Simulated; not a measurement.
## Do the potentials matter for GW? MgH2 (P4_2/mnm) at Γ

How far do the atomic datasets move the G0W0 levels of MgH2 (P4_2/mnm)?

Main program and level: unnamed code; G0W0 on PBE, plane waves, several kinds of atomic data.

## (1) The structure

The structure is tetragonal, space group P4_2/mnm (No. 136). Conventional cell: a = 4.517 Å, b = 4.517 Å, c = 3.021 Å, α = 90.00°, β = 90.00°, γ = 90.00°. Nearest to Mg lie 6 H at 1.95 Å. H has 3 Mg at 1.95 Å nearest. Farther neighbours are not listed.

Coordinates:

```cif
data_structure
_symmetry_space_group_name_H-M 'P4_2/mnm'
_symmetry_Int_Tables_number 136
_cell_length_a 4.5168
_cell_length_b 4.5168
_cell_length_c 3.0205
_cell_angle_alpha 90.000
_cell_angle_beta 90.000
_cell_angle_gamma 90.000
_cell_volume 61.62
loop_
_atom_site_label
_atom_site_type_symbol
_atom_site_symmetry_multiplicity
_atom_site_Wyckoff_symbol
_atom_site_fract_x
_atom_site_fract_y
_atom_site_fract_z
_atom_site_occupancy
Mg1 Mg 2 a 0.00000 0.00000 0.00000 1
H1 H 4 f 0.30600 0.30600 0.00000 1
```

The cell and positions come from the Crystallography Open Database and are kept as given unless a step says otherwise.

## (2) PAW set soft_1 data

Now the one-shot GW correction: screening in the RPA, then the self-energy of the levels asked for. This step takes PAW set soft_1 files.

This step: G0W0 on PBE, plane waves, PAW; PAW set soft_1.

input.yaml

```yaml
crystal:
  lattice:
    - [4.5168, 0.0, 0.0]
    - [0.0, 4.5168, 0.0]
    - [0.0, 0.0, 3.0205]
  atoms:
    - { symbol: Mg, position: [0.0, 0.0, 0.0] }
    - { symbol: Mg, position: [0.5, 0.5, 0.5] }
    - { symbol: H, position: [0.306, 0.306, 0.0] }
    - { symbol: H, position: [0.194, 0.806, 0.5] }
    - { symbol: H, position: [0.694, 0.694, 0.0] }
    - { symbol: H, position: [0.806, 0.194, 0.5] }
kpoints:
  mp_grid: { grid: [2, 2, 4] }
hamiltonian:
  xc: pbe
  pseudopotentials: { kind: paw, paw: { folder: soft_1 } }
scf:
  occupations: { method: fixed }
gw:
  n_empty_bands: 257
  ecut_chi: 150.0
  qp_bands: [v6, c3]
  qp_kpoints: [[0, 0, 0]]
  screening: { model: contour_deformation }
```

The run is started by

```bash
$ dft run input.yaml --threads 2 --pin off --max-ram 73728MiB --backend cuda --events-out ev --progress --plain --runs-dir out --devices 1 --max-vram 13GiB
```

Numbers of over 12 decimals in the logs are rounded to 6 here.

Output:

```text
GPUs: using 1 of 1 available (devices: 1).
Engine: dft, x86_64-unknown-linux-gnu
Pseudopotentials: kind: paw
Pseudopotential: Mg, paw, valence charge 10, recommended cutoff 420 eV (normal), soft_1/Mg.paw
Pseudopotential: H, paw, valence charge 1, recommended cutoff 420 eV (normal), soft_1/H.paw
Functional definition: PBE
  parameter kappa = 0.804
  parameter beta = 0.066725
  exchange = pbe_x(kappa = kappa, mu = beta*pi^2/3)
  correlation = pbe_c(beta = beta)
device memory: the entry about to start is reckoned to put 0.5 GiB on a device that reports 54.4 GiB free (of which the cap on the GPU budget leaves the run 13.0 GiB)
GPU FFT provider: cuFFT
GPU libraries: cuBLAS 13.8.2, cuFFT 12.4.0, cuSOLVER 12.3.4
Crystal: 6 atoms, lattice volume = 61.623 Å³
Basis set: ecut = 420 eV, 1195 PW (Γ)
Bands: 18, of which v1, the nominal top of the filled ones, is band 12 counted from 1 (11 counted from 0)
Symmetry: 16 space group operations
Space group: P42/mnm (ITA 136), of the structure as read, at distance tolerance 3.9e-5 Å
k-points: 9 of 16
Non-local potential: Mg, projectors of the file, l = 0: 3, l = 1: 2, l = 2: 1
Non-local potential: H, projectors of the file, l = 0: 2, l = 1: 1
PAW form: soft (Blöchl's): semilocal exchange-correlation on the pseudo side does not see the compensation charge
PAW one-centre angular grid: Mg, 110 points (default); XC on 64 Gauss nodes
PAW one-centre angular grid: H, 110 points (default); XC on 64 Gauss nodes
Initial density: superposition of atomic densities (chi_scale 0.1, normalization cell, long waves kept (reshape's long-wave potential 0.00 eV rms))
Initial wavefunctions: pseudopotential atomic-orbital guess
GPU buffer pool allocated for 24576 grid points (all kernels)
GPU transforms: local potential and band sums: pruned to the plane-wave sphere, on 32×32×24
Functional: x = pbe(κ = 0.804, μ = 0.219515), c = pbe(β = 0.066725)
SCF iter   1: F=—  HF=-3913.153907 eV  |F-HF|=—  |Δ(HF+E_count)|=         —  Δρ=7.88e-2  dr2=3.36e0  ethr=3.10e-3  ⟨swp⟩=4.6  Hψ=712  notcnv=0  defer=21
preconditioner: auto → none  [insulator: Δε(μ)=4.809 eV  Ē_g=10.577 eV  n_scr=10 (ndim 8)  ℏωp=13.4 eV  f_vac=0.000  ε∞_Penn≈2.6]
SCF iter   2: F=—  HF=-3912.185157 eV  |F-HF|=—  |Δ(HF+E_count)|=   9.69e-1  Δρ=2.55e-2  dr2=3.84e-1  ethr=3.10e-3  ⟨swp⟩=2.0  Hψ=297  notcnv=0  defer=26
SCF iter   3: F=—  HF=-3912.094396 eV  |F-HF|=—  |Δ(HF+E_count)|=   9.08e-2  Δρ=2.49e-3  dr2=1.47e-3  ethr=1.60e-3  ⟨swp⟩=2.0  Hψ=200  notcnv=0  defer=34
SCF iter   4: F=—  HF=-3912.096940 eV  |F-HF|=—  |Δ(HF+E_count)|=   2.54e-3  Δρ=3.75e-4  dr2=3.73e-5  ethr=6.12e-6  ⟨swp⟩=2.1  Hψ=200  notcnv=0  defer=36
SCF iter   5: F=—  HF=-3912.097019 eV  |F-HF|=—  |Δ(HF+E_count)|=   7.93e-5  Δρ=1.75e-5  dr2=1.25e-7  ethr=1.56e-7  ⟨swp⟩=2.2  Hψ=215  notcnv=0  defer=36
SCF iter   6: F=-3912.097020 eV  HF=-3912.097020 eV  |F-HF|=1.09e-10  |Δ(HF+E_count)|=   2.80e-7  Δρ=1.74e-6  dr2=1.05e-9  ethr=4.17e-10  ⟨swp⟩=8.2  Hψ=751  notcnv=0
SCF 1 converged in 6 iterations: F = -3912.097020 eV  dr2 = 1.05e-9
[...]
device memory: the entry about to start is reckoned to put 0.6 GiB on a device that reports 53.8 GiB free (of which the cap on the GPU budget leaves the run 13.0 GiB)
NSCF: frozen V_eff on 9 k-points, pencils in batches of 32, up to order 72
[...]
device memory: the entry about to start is reckoned to put 2.7 GiB on a device that reports 52.0 GiB free (of which the cap on the GPU budget leaves the run 13.0 GiB)
NSCF: frozen V_eff on 9 k-points
G₀W₀ screening: q 1/9
[... further progress lines ...]
SCF converged after 6 iterations
Free energy (F): -3912.097020 eV
Harris-Foulkes:  -3912.097020 eV  (|F-HF|=1.09e-10)
Internal energy: -3912.097020 eV  (E = F + TS)
E sigma→0 (E₀):  -3912.097020 eV
Fermi energy:    1.710889 eV
--- Per-component energies (eV) ---
  E_band       = -753.436047
  E_kinetic    = 196.288690
  E_local      = -3637.702921  (includes V_loc(G=0)·N_el)
  E_nonlocal   = 391.543721
  E_hartree    = 1251.389787
  E_xc         = -89.933505
  E_vxc        = -116.053925  (∫ρ·V_xc dr)
  E_paw        = -604.542612  (= ΣΔE_a)
  E_vpaw       = -90.284355  (= ΣTr[D̂ρ^β])
  E_aug_tail   = -0.005136  (compensation charges beyond the density's cutoff)
  E_ewald      = -1419.135044
  E_smearing   = -0.000000  (= −TS)
  E_closure    = 0.000000  (closes the sum)
  Σ components = -3912.097020   (vs F -3912.097020, Δ=0.00e0)
--- Band table (eV; the first three rows and the last of 9) ---
  k-point 0: bands = [... 8 lower, -4.6344, 0.3550, 0.3550, 1.2919, 6.5244, 6.8644, 10.8923, 10.8923, ... 2 higher]
  k-point 1: bands = [... 8 lower, -3.7127, 0.9281, 0.9281, 1.0758, 6.9071, 7.5494, 9.3583, 10.7337, ... 2 higher]
  k-point 2: bands = [... 8 lower, -1.2290, -1.2290, 1.7109, 1.7109, 8.0202, 8.0202, 8.5690, 8.5690, ... 2 higher]
  k-point 8: bands = [... 8 lower, -0.1113, -0.1113, 0.8570, 0.8570, 5.6237, 5.6237, 5.9558, 5.9558, ... 2 higher]
--- G₀W₀: contour deformation, 6 samples at zero and on the imaginary axis and 3 off it, 16 q-points, 257 empty bands' worth ---
  eigenvalues of the whole cell's RPA ε∞ on this k-mesh (on a slab, of 1 + 4πα/V) = 3.6757, 4.0889, 4.0889; static W/v taken at q = 0 is 0.250100
  bands read: the sum over 269 bands ends inside a degenerate multiplet in 7 slots, whose members it reads at an even weight; the widest, k=2: bands 269 to 270 (counted from 1) at 1/2 each
  `?` marks the rows in doubt; gw_qp.tsv's column doubts and the gw_qp event give each row's grounds
    ik  band        ε_KS         Σx   Σc(E_QP)       V_xc       Z   E_QP_lin       E_QP  E_QP is
     0     7    -38.5581   -52.7963    10.1963   -37.2726  0.7449   -44.7382   -43.8854  root ?
     0     8    -38.5556   -52.8041    10.1962   -37.2802  0.7449   -44.7358   -43.8833  root ?
     0     9     -4.6344   -16.1553     4.8614   -10.0076  0.6389    -5.9802    -5.9207  root
     0    10      0.3550   -15.6352     2.8736   -11.2557  0.7468    -1.1972    -1.1508  root
     0    11      0.3550   -15.6352     2.8736   -11.2557  0.7468    -1.1972    -1.1508  root
     0    12      1.2919   -15.2162     2.2546   -11.6100  0.7612    -0.0886    -0.0596  root
     0    13      6.5244    -2.6498    -3.8100    -6.7859  0.8103     6.8517     6.8504  root
     0    14      6.8644    -5.7824    -3.9005   -10.2542  0.7949     7.4395     7.4356  root
     0    15     10.8923    -4.1673    -4.5959    -9.3519  0.7689    11.4830    11.4810  root
```

The job ended after 5.5 s (1 × NVIDIA H100 80GB HBM3 (shared by 6 runs) with 2 threads of AMD EPYC 7R13 (Zen 3), shared host; peak memory 1.1 GiB; 7.3 s of CPU time).

Numbers from this step:

```
bands summed                                 : 269
RPA ε∞ on this mesh (eigenvalues)            : 3.676, 4.089, 4.089
plane waves in the screening matrix          : 267
q-points in the mesh                         : 16
least direct G0W0 gap on the computed points : 6.910 eV
```

## (3) Hard PAW data

This step: G0W0 on PBE, plane waves, PAW.

Changes to input.yaml since step 2:

```diff
@@ -16,3 +16,3 @@
   xc: pbe
-  pseudopotentials: { kind: paw, paw: { folder: soft_1 } }
+  pseudopotentials: { kind: paw, source: dft }
 scf:
```

Output:

```text
GPUs: using 1 of 1 available (devices: 1).
[...]
GPU FFT provider: cuFFT
GPU libraries: cuBLAS 13.8.2, cuFFT 12.4.0, cuSOLVER 12.3.4
Crystal: 6 atoms, lattice volume = 61.623 Å³
Basis set: ecut = 800 eV, 3153 PW (Γ)
Bands: 18, of which v1, the nominal top of the filled ones, is band 12 counted from 1 (11 counted from 0)
[... 1 set-up line left out ...]
[...]
k-points: 9 of 16
[...]
GPU buffer pool allocated for 60750 grid points (all kernels)
[...]
SCF iter   1: F=—  HF=-3913.251351 eV  |F-HF|=—  |Δ(HF+E_count)|=         —  Δρ=8.01e-2  dr2=3.39e0  ethr=3.10e-3  ⟨swp⟩=3.8  Hψ=723  notcnv=0  defer=27
[...]
SCF iter   6: F=-3912.162526 eV  HF=-3912.162526 eV  |F-HF|=7.89e-9  |Δ(HF+E_count)|=   2.71e-7  Δρ=3.20e-6  dr2=4.80e-9  ethr=4.17e-10  ⟨swp⟩=8.6  Hψ=739  notcnv=0
SCF 1 converged in 6 iterations: F = -3912.162526 eV  dr2 = 4.80e-9
[...]
NSCF: frozen V_eff on 9 k-points, pencils in batches of 32, up to order 72
[...]
NSCF: frozen V_eff on 9 k-points
G₀W₀ screening: q 1/9
[... further progress lines ...]
SCF converged after 6 iterations
Free energy (F): -3912.162526 eV
[...]
Internal energy: -3912.162526 eV  (E = F + TS)
E sigma→0 (E₀):  -3912.162526 eV
Fermi energy:    1.712453 eV
[...]
--- Band table (eV; the first three rows and the last of 9) ---
  k-point 0: bands = [... 8 lower, -4.6328, 0.3568, 0.3568, 1.2914, 6.5257, 6.8648, 10.8912, 10.8912, ... 2 higher]
  k-point 1: bands = [... 8 lower, -3.7118, 0.9297, 0.9297, 1.0771, 6.9068, 7.5515, 9.3593, 10.7363, ... 2 higher]
  k-point 2: bands = [... 8 lower, -1.2283, -1.2283, 1.7125, 1.7125, 8.0209, 8.0209, 8.5674, 8.5674, ... 2 higher]
  k-point 8: bands = [... 8 lower, -0.1101, -0.1101, 0.8584, 0.8584, 5.6210, 5.6210, 5.9551, 5.9551, ... 2 higher]
[...]
0     7    -38.5676   -52.7882    10.2290   -37.2653  0.7445   -44.7036   -43.8615  root ?
     0     8    -38.5651   -52.7958    10.2290   -37.2726  0.7445   -44.7011   -43.8593  root ?
     0     9     -4.6328   -16.1786     4.8586   -10.0373  0.6386    -5.9742    -5.9155  root
     0    10      0.3568   -15.6348     2.8714   -11.2590  0.7469    -1.1938    -1.1476  root
     0    11      0.3568   -15.6348     2.8714   -11.2590  0.7469    -1.1938    -1.1476  root
     0    12      1.2914   -15.2194     2.2513   -11.6160  0.7612    -0.0897    -0.0607  root
     0    13      6.5257    -2.6491    -3.8133    -6.7863  0.8103     6.8509     6.8496  root
     0    14      6.8648    -5.7644    -3.9061   -10.2338  0.7951     7.4319     7.4281  root
     0    15     10.8912    -4.2125    -4.6076    -9.4224  0.7691    11.4960    11.4935  root
```

The job ended after 6.3 s (1 × NVIDIA H100 80GB HBM3 (shared by 6 runs) with 2 threads; peak memory 1.2 GiB; 8.4 s of CPU time).

Numbers from this step:

| Property | Result |
| --- | --- |
| bands summed | 269 |
| RPA ε∞ on this mesh (eigenvalues) | 3.681, 4.094, 4.094 |
| plane waves in the screening matrix | 267 |
| q-points in the mesh | 16 |
| least direct G0W0 gap on the computed points | 6.910 eV |

## (4) Norm-conserving data

This step: G0W0 on PBE, plane waves, norm-conserving pseudopotentials.

Changes to input.yaml since step 3:

```diff
@@ -16,3 +16,3 @@
   xc: pbe
-  pseudopotentials: { kind: paw, source: dft }
+  pseudopotentials: { kind: nc }
 scf:
```

Output:

```text
GPUs: using 1 of 1 available (devices: 1).
[...]
GPU FFT provider: cuFFT
GPU libraries: cuBLAS 13.8.2, cuFFT 12.4.0, cuSOLVER 12.3.4
Crystal: 6 atoms, lattice volume = 61.623 Å³
Basis set: ecut = 1142.878222 eV, 5425 PW (Γ)
Bands: 18, of which v1, the nominal top of the filled ones, is band 12 counted from 1 (11 counted from 0)
[... 1 set-up line left out ...]
[...]
k-points: 9 of 16
[...]
0    10      0.3446   -15.6353     2.8707   -11.2597  0.7470    -1.2066    -1.1603  root
     0    11      0.3446   -15.6353     2.8707   -11.2597  0.7470    -1.2066    -1.1603  root
     0    12      1.2806   -15.2177     2.2455   -11.6150  0.7614    -0.1058    -0.0766  root
     0    13      6.5160    -2.6495    -3.8171    -6.7868  0.8105     6.8374     6.8362  root
     0    14      6.8529    -5.7652    -3.9221   -10.2337  0.7952     7.4028     7.3992  root
     0    15     10.8789    -4.1988    -4.6135    -9.4074  0.7697    11.4768    11.4740  root
[key lines of the parts left out:]
SCF converged after 6 iterations
Free energy (F): -3296.982350 eV
Fermi energy:    1.701748 eV
```

Elapsed: 6.4 s, on 1 × NVIDIA H100 80GB HBM3 (shared by 6 runs) with 2 threads; peak memory 1.3 GiB.

Numbers from this step:

```
bands summed                                 : 269
RPA ε∞ on this mesh (eigenvalues)            : 3.687, 4.099, 4.099
plane waves in the screening matrix          : 267
least direct G0W0 gap on the computed points : 6.913 eV
```

## (5) All-electron data

This step: G0W0 on PBE, plane waves, all-electron datasets made for the crystal.

Changes to input.yaml since step 4:

```diff
@@ -16,3 +16,3 @@
   xc: pbe
-  pseudopotentials: { kind: nc }
+  pseudopotentials: { kind: all_electron }
 scf:
```

Output:

```text
GPUs: using 1 of 1 available (devices: 1).
[...]
GPU FFT provider: cuFFT
GPU libraries: cuBLAS 13.8.2, cuFFT 12.4.0, cuSOLVER 12.3.4
Crystal: 6 atoms, lattice volume = 61.623 Å³
Basis set: ecut = 2805 eV, 20803 PW (Γ), exchange–correlation on 160×160×108 points (8 copies of the dense FFT grid, shifted against one another)
Bands: 20, of which v1, the nominal top of the filled ones, is band 14 counted from 1 (13 counted from 0)
[...]
0    12      0.2975   -15.6346     2.8692   -11.2591  0.7471    -1.2546    -1.2088  root
     0    13      0.2975   -15.6346     2.8692   -11.2591  0.7471    -1.2546    -1.2088  root
     0    14      1.2321   -15.2180     2.2458   -11.6141  0.7615    -0.1551    -0.1260  root
     0    15      6.4663    -2.6497    -3.8171    -6.7872  0.8106     6.7878     6.7866  root
     0    16      6.8052    -5.7717    -3.9237   -10.2427  0.7953     7.3561     7.3526  root
     0    17     10.8315    -4.2105    -4.6180    -9.4208  0.7673    11.4278    11.4238  root
[key lines of the parts left out:]
SCF converged after 6 iterations
Free energy (F): -10967.266147 eV
Fermi energy:    1.653134 eV
```

It took 13 s on 1 × NVIDIA H100 80GB HBM3 (shared by 6 runs) with 2 threads; peak memory 2.4 GiB.

Numbers from this step:

- bands summed: 271
- RPA ε∞ on this mesh (eigenvalues): 3.686, 4.098, 4.098
- plane waves in the screening matrix: 267
- least direct G0W0 gap on the computed points: 6.913 eV

## (6) The levels at Γ

PBE levels at Γ, in eV from the top filled level at Γ, which need not be the valence top:

```tsv
band	PAW set soft_1	hard PAW	norm-conserving	all-electron
v6	-39.850	-39.859	-39.913	-39.859
v5	-39.847	-39.857	-39.910	-39.856
v4	-5.926	-5.924	-5.926	-5.924
v3	-0.937	-0.935	-0.936	-0.935
v2	-0.937	-0.935	-0.936	-0.935
v1	0.000	0.000	0.000	0.000
c1	5.232	5.234	5.235	5.234
c2	5.572	5.573	5.572	5.573
c3	9.600	9.600	9.598	9.599
```

G0W0 levels at Γ, in eV from the top filled level at Γ, which need not be the valence top:

```tsv
band	PAW set soft_1	hard PAW	norm-conserving	all-electron
v6	-43.826	-43.801	-43.882	-43.743
v5	-43.824	-43.799	-43.880	-43.741
v4	-5.861	-5.855	-5.856	-5.829
v3	-1.091	-1.087	-1.084	-1.083
v2	-1.091	-1.087	-1.084	-1.083
v1	0.000	0.000	0.000	0.000
c1	6.910	6.910	6.913	6.913
c2	7.495	7.489	7.476	7.479
c3	11.541	11.554	11.551	11.550
```

Times are wall times on 1 × NVIDIA H100 80GB HBM3 (shared by 6 runs) with 2 threads of AMD EPYC 7R13 (Zen 3), shared host, good to a factor of about two.

```tsv
data	cutoff (eV)	plane waves	electrons	time	host memory (GiB)
PAW set soft_1	420	1195	24.0	5.5 s	1.1
hard PAW	800	3153	24.0	6.3 s	1.2
norm-conserving	1143	5425	24.0	6.4 s	1.3
all-electron	2805	20803	28.0	13 s	2.4
```

## (7) Outcome

| Property | Result |
| --- | --- |
| PAW set soft_1 | direct gap at Γ 6.91 eV (start 5.23 eV) |
| hard PAW | direct gap at Γ 6.91 eV (start 5.23 eV) |
| norm-conserving | direct gap at Γ 6.91 eV (start 5.24 eV) |
| all-electron | direct gap at Γ 6.91 eV (start 5.23 eV) |
| settings | 2×2×4 mesh, 257 empty bands, screening to 150 eV |

Against the all-electron run, the direct G0W0 gap at Γ differs by −0.003 eV (PAW set soft_1), −0.002 eV (hard PAW) and +0.0002 eV (norm-conserving), and the starting gap by −0.002, +0.0001 and +0.001 eV. The largest difference in any level is −0.14 eV, for v6 on norm-conserving data. All runs share mesh, empty bands and screening cutoff, which are modest; harder data converge more slowly in bands, so part of the differences is basis error.

[Paths, hosts, dates, memory and timing lines, banners, echoed tables and standing remarks are left out of the program output.]

[Logs are printed without paths, hosts, clocks, repeated set-up lines and the standing remarks that a program may print on its own settings, such as how far it seeks lower states.]

[Runs of the session that timed out or met a known fault of the program may be left out.]

[Cells called generated may have been cut or substituted from an entry of the Crystallography Open Database or the Materials Project.]

[Hosts, paths, dates, database ids (printed as entryN), source tags and the programs' standing remarks are cut or masked in the printed files.]
